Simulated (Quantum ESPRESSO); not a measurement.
Consider LiTiO2 (I4_1/amd).

```cif
data_structure
_symmetry_space_group_name_H-M 'P 1'
_symmetry_Int_Tables_number 1
_cell_length_a 5.0882
_cell_length_b 5.0882
_cell_length_c 5.0882
_cell_angle_alpha 133.144
_cell_angle_beta 133.144
_cell_angle_gamma 68.427
_cell_volume 68.88
loop_
_atom_site_label
_atom_site_type_symbol
_atom_site_fract_x
_atom_site_fract_y
_atom_site_fract_z
_atom_site_occupancy
Ti1 Ti 0.75000 0.25000 0.50000 1
Ti2 Ti 0.00000 0.00000 0.00000 1
O3 O 0.75018 0.75018 0.00000 1
O4 O 0.99982 0.49982 0.50000 1
O5 O 0.50018 0.00018 0.50000 1
O6 O 0.24982 0.24982 0.00000 1
Li7 Li 0.25000 0.75000 0.50000 1
Li8 Li 0.50000 0.50000 0.00000 1
```

Absorber: atom 1, with 4 O at 2.02 Å and 2 O at 2.10 Å (distorted octahedral, site symmetry -4m2). Method: Quantum ESPRESSO XSpectra, PBEsol + U (Ti 2 eV), excited-electron core hole (neutral cell), 16-atom cell with 5.1 Å between holes, 5×5×4 k points, dipole transitions, Lorentzian half width 0.47 eV up to 4 eV, rising linearly to 4 eV at 25 eV.

Question: What does the Ti K edge look like?

Main maxima up to 30 eV above the zero (height): 17.2 eV (2.19). A K edge sees empty p states. The first eV above the zero hold little dipole weight, as the lowest empty bands are of d character; the main edge, of 4p character, rises through 0.6 near 7 eV above the zero. The total-energy difference is 4979.34 eV. One term is added: -22.82 eV, since the hole is spin-paired here and a spin-polarised one costs that much less in the free atom (computed apart). The photon energy is then 4956.52 eV. The tabulated edge of the element is 4966 eV. The functional leaves an error in such absolute values: in the free atom PBEsol prices this hole 6.2 eV below PBE (computed apart), and PBE is itself good to a few eV.

The Ti K spectrum (energy from the energy zero of the input (xe0, at the border of filled and empty states); intensity scaled to a mean of 1 over the first 20 eV; the points at xe0, where the cut of filled states can leave a spike, are interpolated; polarised curves are means over the symmetry-equivalent atoms):

```
E (eV)  isotropic  ε ⊥ c  ε ∥ c
 -2.00       0.02   0.02   0.02
 -1.25       0.03   0.03   0.03
 -0.50       0.03   0.03   0.03
  0.25       0.04   0.04   0.04
  1.00       0.06   0.07   0.06
  1.75       0.09   0.11   0.07
  2.50       0.13   0.17   0.07
  3.25       0.21   0.27   0.08
  4.00       0.23   0.29   0.11
  4.75       0.22   0.23   0.19
  5.50       0.35   0.33   0.39
  6.25       0.54   0.48   0.67
  7.00       0.65   0.56   0.84
  7.75       0.71   0.60   0.92
  8.50       0.73   0.63   0.92
  9.25       0.76   0.68   0.92
 10.00       0.83   0.77   0.95
 10.75       0.91   0.86   1.01
 11.50       0.99   0.92   1.14
 12.25       1.10   0.99   1.33
 13.00       1.26   1.12   1.56
 13.75       1.45   1.31   1.74
 14.50       1.65   1.56   1.83
 15.25       1.86   1.85   1.87
 16.00       2.05   2.11   1.92
 16.75       2.16   2.26   1.98
 17.50       2.18   2.26   2.02
 18.25       2.10   2.15   2.00
 19.00       1.97   1.99   1.92
 19.75       1.83   1.84   1.81
 20.50       1.71   1.72   1.69
 21.25       1.61   1.62   1.58
 22.00       1.52   1.54   1.49
 22.75       1.45   1.48   1.41
 23.50       1.40   1.43   1.34
 24.25       1.35   1.38   1.28
 25.00       1.31   1.35   1.24
 25.75       1.29   1.32   1.21
 26.50       1.27   1.31   1.20
 27.25       1.27   1.30   1.19
 28.00       1.28   1.31   1.20
 28.75       1.30   1.34   1.22
 29.50       1.32   1.36   1.23
 30.25       1.34   1.39   1.24
 31.00       1.35   1.41   1.24
 31.75       1.35   1.40   1.23
```

The unit cell's mesh shows no gap over 0.35 eV. That is right for a metallic compound; for a small-gap or correlated insulator it would be the fault of the functional or of the assumed magnetic order, and the hole would be screened too well. Quadrupole 1s→3d transitions, which feed the pre-edge, are not in the dipole spectrum. The holes are only 5.1 Å apart, so the shape is probably not converged with cell size; no larger cell was run here. The structure is a computed Materials Project entry and may be a hypothetical form.

Wall times of the underlying runs (PBEsol+U, LiTiO2, cutoff 50 Ry), on shared hosts:

| program | run | atoms | k-mesh | core hole | hardware | wall time |
| --- | --- | --- | --- | --- | --- | --- |
| Quantum ESPRESSO's pw.x | SCF | 8 | 9×9×9 | – | 4 MPI ranks of Intel Xeon Platinum 8375C at 2.90GHz (Ice Lake) | 5.1 min |
| Quantum ESPRESSO's pw.x | SCF | 16 | 5×5×5 | XCH | 4 MPI ranks of Intel Xeon Platinum 8375C at 2.90GHz (Ice Lake) | 2.3 min |
| Quantum ESPRESSO's xspectra.x | a stored spectrum broadened anew | 16 | 5×5×4 | XCH | 1 thread of Intel Xeon Platinum 8375C at 2.90GHz (Ice Lake) | 4 s |

Each time is that of one step. Some steps read the files of earlier runs, which need not all be listed here.

[Banner, clock and machine lines of the logs are left out without a mark of their own.]

[Logs are printed without paths, hosts, clocks, repeated set-up lines and the standing remarks that a program may print on its own settings, such as how far it seeks lower states.]

[Hosts, paths, dates, database ids (printed as entryN), source tags and the programs' standing remarks are cut or masked in the printed files.]

[Lists of maxima count a maximum above −3 eV only where it reaches 4 % of the highest in the window and stands out from its surroundings by 2 % of it (1.5 % where it reaches 55 %); shoulders and weaker maxima are passed over, and of the rest the first, up to two pre-edge ones and the few strongest are named.]

[This study's Quantum ESPRESSO runs used version 7.5.]
